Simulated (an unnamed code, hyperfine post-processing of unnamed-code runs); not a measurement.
# From spin density to shift: 7Li in Li2TiMnO4

A spin-polarised calculation (DFT, PBEsol+U, plane-wave PAW, default files (PAW set soft_2), collinear spin, scalar-relativistic; the unnamed code) with all Mn moments parallel (S = 2.5 each) puts a spin density ρ↑ − ρ↓ of -0.006262 e/Å³, counted along the moments, at one Li nucleus (4 Mn through links of 83 to 85° (8)). Take g = 2, spin-only moments and Θ = 0 K (a pure Curie law); γ/2π of 7Li is 16.5483 MHz/T.

**Task.** Find the contact field, the hyperfine constant and the contact shift at 330 K and 250 K, supposing that the crystal is a paramagnet with these local moments at both.

1. A spin density ρ_s carries a moment density μB ρ_s, and the contact field is B_c = (2μ₀/3) μB ρ_s. For 1 e/Å³ that is 7.769 T, so B_c = -0.04865 T.

2. With H = A S·I summed over the ions, A = γB_c/(2πS) = 16.5483 × −0.04865 / 2.5 = -0.322 MHz.

3. In a field B0 the paramagnet reaches only a fraction of saturation, M/M_sat = g μB (S + 1) B0 / [3 k_B (T − Θ)]. At 330 K this is 4.7495e-03 per tesla, or 4.46 % at 9.4 T.

4. The shift is that fraction of B_c over B0, so B0 drops out: δ = -0.04865 × 4.7495e-03 × 10⁶ = -231 ppm at 330 K.

5. At 250 K it scales by (330 − Θ)/(250 − Θ) = 1.320, to -305 ppm.

6. The sign says that the spin at the nucleus is opposite to the Mn moments, as where spin polarisation outweighs delocalisation. Over this level and the 2 others of the session's ladder with the same moment and an open gap (any hybrids aside), the field runs from -0.0906 to -0.0487 T. Spin flips in this cell gave a rough Θ of -143 K, not relied on, which would scale the first shift by 0.70. Orbital and pseudocontact parts are not included.

Cost of the run (unnamed code, SCF and fields at the nuclei, PBEsol+U, spin-polarised, Li2TiMnO4, 16 atoms, k-mesh 4×5×5, cutoff 420 eV): 23 s of wall time on 4 threads of AMD EPYC 7R32 (Zen 2), shared host.

[Hosts, paths, dates, database ids (printed as entryN), source tags and the programs' standing remarks are cut or masked in the printed files.]
